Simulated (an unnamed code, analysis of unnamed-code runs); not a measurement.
# Does Cl_S go to the (001) surface of Ba2ZrS4?, part 2 of 2

Question: does neutral Cl_S prefer the (001) surface of Ba2ZrS4 or the inside, and by how much? The same defect is put at one site in each of several layers from the top towards the middle of one slab. Model: a cell of 56 host atoms with 1 S taken out and 1 Cl put in.

unnamed code; plane-wave PAW DFT, PBE; a slab with vacuum, neutral defects.

So far. Step 2 (The clean slab): On a dense mesh the slab's energy differs by 2 meV an atom, so the sampling is kept; the layers are compared at one sampling, where most of this error should cancel, which was not tested. Step 3 (Does the supercell reconstruct?): Atoms end at most 0.50 Å from the small cell's positions: the larger cell lets the slab distort, and the defects are built on the new structure.

### Step 4. The defect, layer by layer

Level of this step: plane-wave PAW DFT, PBE, periodic cell with vacuum; relaxation of a neutral defect in a slab; PAW set soft_1 (unnamed code).

Each layer's defect is relaxed from random displacements. Layer 1 is shown in full.

File layer1_M1.relax/input.yaml:

```yaml
crystal:
  lattice:
    - [9.9784, 0.0, 0.0]
    - [0.0, 9.9784, 0.0]
    - [0.0, 0.0, 26.0]
  atoms:
    - { symbol: Ba, position: [0.22926409, 0.25276021, 0.7335886] }
    - { symbol: Ba, position: [0.50143402, 0.4786338, 0.26680275] }
    - { symbol: Ba, position: [0.49854184, 0.51226851, 0.43620253] }
    - { symbol: Ba, position: [0.26283892, 0.24670197, 0.56415661] }
    - { symbol: Zr, position: [0.49979935, 0.49782644, 0.65305335] }
    - { symbol: Zr, position: [0.25004198, 0.24903452, 0.34594478] }
    - { symbol: S, position: [0.49992217, 0.24827897, 0.66477421] }
    - { symbol: S, position: [0.24980798, 0.49939704, 0.65091097] }
    - { symbol: S, position: [0.28461357, 0.2494805, 0.24938414] }
    - { symbol: Cl, position: [0.49988922, 0.52847817, 0.75045333] }
    - { symbol: S, position: [0.24950584, 0.4993008, 0.34858448] }
    - { symbol: S, position: [0.50040505, 0.24990812, 0.3604514] }
    - { symbol: S, position: [0.49970417, 0.46694716, 0.55308757] }
    - { symbol: S, position: [0.22202185, 0.24921753, 0.44692264] }
    - { symbol: Ba, position: [0.27041209, 0.74623045, 0.73358285] }
    - { symbol: Ba, position: [0.50130222, 1.01980237, 0.26672597] }
    - { symbol: Ba, position: [0.49856535, 0.98619337, 0.43622517] }
    - { symbol: Ba, position: [0.23673044, 0.75221642, 0.56415454] }
    - { symbol: Zr, position: [0.49978491, 0.99866692, 0.65493843] }
    - { symbol: Zr, position: [0.24977079, 0.74905903, 0.34591913] }
    - { symbol: S, position: [0.4996828, 0.74833611, 0.63991255] }
    - { symbol: S, position: [0.24980934, 0.99963246, 0.65227367] }
    - { symbol: S, position: [0.21520973, 0.74929301, 0.24937744] }
    - { symbol: S, position: [0.49985501, 0.96264514, 0.75119507] }
    - { symbol: S, position: [0.25012361, 0.99929866, 0.34839022] }
    - { symbol: S, position: [0.49932508, 0.74931487, 0.33556032] }
    - { symbol: S, position: [0.49981005, 1.02559354, 0.55357626] }
    - { symbol: S, position: [0.27768034, 0.74962777, 0.44692869] }
    - { symbol: Ba, position: [0.77032564, 0.25279014, 0.73359004] }
    - { symbol: Ba, position: [0.99835647, 0.51950672, 0.26672543] }
    - { symbol: Ba, position: [1.00105778, 0.48672429, 0.43617374] }
    - { symbol: Ba, position: [0.73691514, 0.246684, 0.56419967] }
    - { symbol: Zr, position: [0.99981647, 0.50111242, 0.65304232] }
    - { symbol: Zr, position: [0.75089947, 0.2489764, 0.34683105] }
    - { symbol: S, position: [0.99971365, 0.25061597, 0.63992594] }
    - { symbol: S, position: [0.74980987, 0.49963825, 0.65083045] }
    - { symbol: S, position: [0.71895124, 0.24932715, 0.24971923] }
    - { symbol: S, position: [0.99972818, 0.47047254, 0.75044706] }
    - { symbol: S, position: [0.75011539, 0.4992478, 0.349165] }
    - { symbol: S, position: [1.00043264, 0.24927334, 0.33561274] }
    - { symbol: S, position: [0.99993847, 0.53200654, 0.55308044] }
    - { symbol: S, position: [0.78064848, 0.24928238, 0.4471482] }
    - { symbol: Ba, position: [0.72935077, 0.74619873, 0.7335837] }
    - { symbol: Ba, position: [0.99827908, 0.97862398, 0.26680934] }
    - { symbol: Ba, position: [1.00122675, 1.01259152, 0.43624605] }
    - { symbol: Ba, position: [0.7626206, 0.75223889, 0.5641731] }
    - { symbol: Zr, position: [0.99979411, 1.00025875, 0.65495311] }
    - { symbol: Zr, position: [0.74893423, 0.7490146, 0.34678439] }
    - { symbol: S, position: [0.99997156, 0.75067001, 0.6647774] }
    - { symbol: S, position: [0.74980964, 0.99937984, 0.65225006] }
    - { symbol: S, position: [0.78104838, 0.74920336, 0.24972343] }
    - { symbol: S, position: [0.99979168, 1.03637641, 0.75119422] }
    - { symbol: S, position: [0.74949107, 0.99924543, 0.34910074] }
    - { symbol: S, position: [0.99934806, 0.74998934, 0.36046252] }
    - { symbol: S, position: [0.99985959, 0.97323526, 0.55358702] }
    - { symbol: S, position: [0.71908707, 0.74937549, 0.44715349] }
basis:
  ecutwfc: 420
  xc_grid: 2
hamiltonian:
  xc: pbe
  pseudopotentials: { kind: paw, paw: { folder: soft_1 } }
kpoints:
  mp_grid: { grid: [2, 2, 1] }
magnetization:
  spin_polarized: true
  initial_magnetization: 1
  spin_locking: { lock_magnetization: hard }
scf:
  occupations: { method: fermi_dirac, width: 0.01 }
  max_iter: 80
output:
  forces: true
relax:
  f_tol: 0.03
  max_steps: 90
  random_displacement: { amplitude: 0.05, seed: 6588 }
```

Launch:

```console
> dft run input.yaml --threads 32 --pin off --max-ram 84787MiB --backend cuda --events-out ev --progress --plain --runs-dir out --max-vram 78GiB
```

Log:

```text
[...]
Crystal: 56 atoms, lattice volume = 2588.780 Å³
Basis set: ecut = 420 eV, 50755 PW (Γ), exchange–correlation on 144×144×360 points (8 copies of the dense FFT grid, shifted against one another)
[...]
spin=Collinear: Resta preconditioning applied to the charge; magnetization (m = ρ↑ − ρ↓) channel mixes plain (no charge-response kernel on spin).
SCF iter   3: F=—  HF=-157811.516286 eV  |F-HF|=—  |Δ(HF+E_count)|=    2.00e1  Δρ=3.71e-3 (↑3.52e-3 ↓3.71e-3)  dr2=1.48e0  dr2_m=3.61e-3  M=1.000 μB ∫|m|=1.040 μB  β_m=0.64  ethr=2.44e-3  ⟨swp⟩=3.4  H [...]
[...]
SCF iter   9: F=-157814.264865 eV  HF=-157814.264866 eV  |F-HF|=4.36e-7  |Δ(HF+E_count)|=   5.08e-5  Δρ=5.24e-6 (↑5.24e-6 ↓5.14e-6)  dr2=8.29e-6  dr2_m=1.40e-8  M=1.000 μB ∫|m|=1.193 μB  ethr=5.01e-9  [...]
SCF 1 converged in 9 iterations: F = -157814.264865 eV  dr2 = 8.29e-6
[...]
relax step   1: F+E_penalty+E_count = -157814.26486513 eV  Δ(F+E_penalty+E_count) = +0.000e0 eV  max|allowed force component| = 2.844e0 eV/Å  Δτ_max = 0.0000 Å  (9 SCF iters, dr2 threshold 2.25e-5 eV, [...]
[...]
relax step   9: F+E_penalty+E_count = -157815.36768690 eV  Δ(F+E_penalty+E_count) = -7.304e-4 eV  max|allowed force component| = 2.813e-2 eV/Å  Δτ_max = 0.0234 Å  (7 SCF iters, accepted)
[...]
--- Relaxed structure (9 steps of the walk, 8 accepted, 0 SCFs on fresh bases) ---
[...]
```

The job ended after 28 s (1 × NVIDIA GB200 with 32 threads of Arm Neoverse V2, shared host; peak memory 1.8 GiB).

Step by step:

```tsv
step	energy less that of the first step (eV)	largest force component (eV/Å)
1	0.0000	2.8436
2	-0.7952	0.5688
3	-0.9859	0.5134
4	-1.0484	0.3162
5	-1.0875	0.0945
6	-1.0222	0.4991
7	-1.1001	0.0615
8	-1.1021	0.0415
9	-1.1028	0.0281
```

Relaxation step 6 was tried and not accepted.

The atoms that moved most (Å, from the sites as typed, ahead of the random displacement, the mean shift of all atoms taken out):

```tsv
atom	dx	dy	dz	length
Cl10	0.005	0.253	0.233	0.344
Zr5	0.002	0.016	-0.285	0.286
S52	-0.002	-0.223	0.004	0.223
S7	0.000	0.094	0.189	0.211
Ba43	0.053	0.146	-0.046	0.162
Ba15	-0.046	0.143	-0.047	0.158
S41	0.004	-0.151	0.041	0.157
Ba29	0.055	-0.125	-0.016	0.137
```

Neighbours of Cl10 at the end:

```tsv
atom	distance (Å)
Zr5	3.099
Ba43	3.201
Ba15	3.202
S21	3.646
S36	3.689
S8	3.689
S7	3.727
S24	4.155
```

All relaxations:

```tsv
layer	depth (Å)	moment (μB)	outcome	structures computed	largest displacement from the input (Å)	time
1	0.02	1	converged	9	0.34	28 s
2	2.89	1	converged	7	0.25	19 s
3	5.15	1	converged	8	0.39	27 s
```

The relaxation ends 20 meV an atom lower than the displaced start, with a largest force component of 0.028 eV/Å.

### Step 5. Energies and states

Single points on the relaxed structures give the energies, all at one sampling, and show where the defect's states lie.

File layer1_M1.point.pbe/input.yaml:

```yaml
crystal:
  lattice:
    - [9.9784, 0.0, 0.0]
    - [0.0, 9.9784, 0.0]
    - [0.0, 0.0, 26.0]
  atoms:
    - { symbol: Ba, position: [0.22395415, 0.23957617, 0.73315945] }
    - { symbol: Ba, position: [0.50350489, 0.47768777, 0.2666168] }
[... 2 atom lines left out ...]
    - { symbol: Zr, position: [0.50002201, 0.49876452, 0.64222574] }
[... 1 atom line left out ...]
    - { symbol: S, position: [0.49998327, 0.25702642, 0.67218877] }
    - { symbol: S, position: [0.25402464, 0.4984095, 0.65588246] }
[... 1 atom line left out ...]
    - { symbol: Cl, position: [0.50040889, 0.55316746, 0.75957127] }
[... 4 atom lines left out ...]
    - { symbol: Ba, position: [0.26580552, 0.75992988, 0.73192515] }
[... 27 atom lines left out ...]
    - { symbol: Ba, position: [0.7346865, 0.76016737, 0.73198276] }
[... 12 atom lines left out ...]
    - { symbol: S, position: [0.71800108, 0.74761551, 0.44842267] }
basis:
  ecutwfc: 420
  xc_grid: 2
hamiltonian:
  xc: pbe
  pseudopotentials: { kind: paw, paw: { folder: soft_1 } }
kpoints:
  mp_grid: { grid: [2, 2, 1] }
magnetization:
  spin_polarized: true
  initial_magnetization: 1
  spin_locking: { lock_magnetization: hard }
scf:
  occupations: { method: fermi_dirac, width: 0.01 }
  max_iter: 100
output:
  forces: true
  eigenvalues: true
  eigenstates: { localisation: true }
  populations: true
  write_density: true
  write_potential: true
  volumetric_format: npy
checkpoint:
  write: "../layer1_M1.point.pbe.run"
  compress: false
  write_wavefunctions: false
  write_every: 100000
```

Log:

```text
[...]
Crystal: 56 atoms, lattice volume = 2588.780 Å³
Basis set: ecut = 420 eV, 50755 PW (Γ), exchange–correlation on 144×144×360 points (8 copies of the dense FFT grid, shifted against one another)
Bands: 281, of which v1, the nominal top of the filled ones, is band 225 counted from 1 (224 counted from 0)
[...]
SCF iter   2: F=—  HF=-157791.861048 eV  |F-HF|=—  |Δ(HF+E_count)|=    2.73e1  Δρ=8.52e-3 (↑8.10e-3 ↓8.52e-3)  dr2=1.76e1  dr2_m=1.03e-2  M=1.000 μB ∫|m|=1.020 μB  β_m=0.58  ethr=3.10e-3  ⟨swp⟩=2.8  H [...]
[...]
SCF iter   5: F=—  HF=-157815.356910 eV  |F-HF|=—  |Δ(HF+E_count)|=   1.49e-1  Δρ=3.46e-4 (↑3.32e-4 ↓3.46e-4)  dr2=2.35e-2  dr2_m=1.75e-5  M=1.000 μB ∫|m|=1.167 μB  β_m=0.73  ethr=5.40e-5  ⟨swp⟩=3.4   [...]
SCF iter   6: F=—  HF=-157815.363034 eV  |F-HF|=—  |Δ(HF+E_count)|=   6.12e-3  Δρ=1.25e-4 (↑1.25e-4 ↓1.19e-4)  dr2=2.47e-3  dr2_m=4.73e-6  M=1.000 μB ∫|m|=1.175 μB  β_m=0.86  ethr=5.23e-6  ⟨swp⟩=3.1   [...]
[...]
SCF 1 converged in 13 iterations: F = -157815.367687 eV  dr2 = 6.23e-9
[...]
SCF converged after 13 iterations
[...]
--- Löwdin populations: 56 sites ---
[...]
spilling = 0.011646 (of n_electrons = 449.000000)
[...]
```

Elapsed: 8.1 s, on 1 × NVIDIA GB200 with 32 threads; peak memory 3.9 GiB.

From eigenstates.tsv, first k-point; energies on the run's zero. The participation number counts the atoms that a state is spread over, of 56; bands count from 0.

```tsv
spin	band	energy (eV)	occupation	participation	largest share on	share
down	218	2.102	1.00	15.1	S27	0.18
down	219	2.127	1.00	13.2	S24	0.16
down	220	2.162	1.00	13.6	S56	0.12
down	221	2.172	1.00	14.5	S9	0.11
down	222	2.191	1.00	16.4	S42	0.12
down	223	2.247	1.00	14.6	S14	0.12
down	224	3.118	0.00	10.3	Zr34	0.15
down	225	3.195	0.00	10.3	Zr19	0.15
down	226	4.279	0.00	23.6	Zr5	0.09
down	227	4.304	0.00	25.2	Zr48	0.08
down	228	4.502	0.00	11.1	Zr19	0.17
up	220	2.162	1.00	13.4	S56	0.12
up	221	2.173	1.00	14.3	S9	0.11
up	222	2.190	1.00	16.2	S42	0.12
up	223	2.247	1.00	14.6	S14	0.13
up	224	2.972	1.00	10.4	Zr47	0.15
up	225	3.037	1.00	10.7	Zr34	0.14
up	226	4.237	0.00	21.7	Zr33	0.10
up	227	4.270	0.00	25.3	Zr47	0.09
up	228	4.443	0.00	10.9	Zr19	0.16
up	229	4.470	0.00	15.7	Zr47	0.15
up	230	4.487	0.00	19.4	Zr48	0.12
```

The largest moments in the atoms' spheres: Zr47 0.11, Zr33 0.10, Zr19 0.06, Zr5 0.05, Zr34 0.03, Zr48 0.03 μB.

Against the clean slab and S (S12 rings, Pnnm; not the stable S8 form) and Cl (Cl2 molecule):

```tsv
layer	depth (Å)	total moment (μB)	formation energy (eV)	against the deepest layer (eV)
1	0.02	1	-1.17	-0.05
2	2.89	1	-0.38	0.75
3	5.15	1	-1.12	0.00
```

### Step 6. Summary of results

* highest less deepest of the layers obtained (PBE): -0.05 eV
* layer of the lowest energy (PBE): 1

In words: Under PBE Cl_S is 0.05 eV lower in layer 1 than in layer 3, 5.2 Å down, so the two sites are alike within the accuracy here. The two deepest layers differ by 0.75 eV, so it has not levelled off: the slab is too thin, or the sites are unlike. The clean slab's gap at this sampling is 0.73 eV. Limits: neutral states alone; one site a layer, which need not be the same crystallographic site in every layer, at most four layers; one defect on one side of the slab, 10.0 Å from its images and with no dipole correction; the deepest layer of so thin a slab is not yet bulk, and the thickness was not varied; the in-plane lattice is the database's, not relaxed here; no adsorbates, no temperature.

[Logs are printed without paths, hosts, clocks, repeated set-up lines and the standing remarks that a program may print on its own settings, such as how far it seeks lower states.]

[Hosts, paths, dates, database ids (printed as entryN), source tags and the programs' standing remarks are cut or masked in the printed files.]

[Maps of the electrostatic potential energy from the unnamed code leave out the sawtooth potential of an applied field or a dipole correction, so their vacuum need not be flat.]
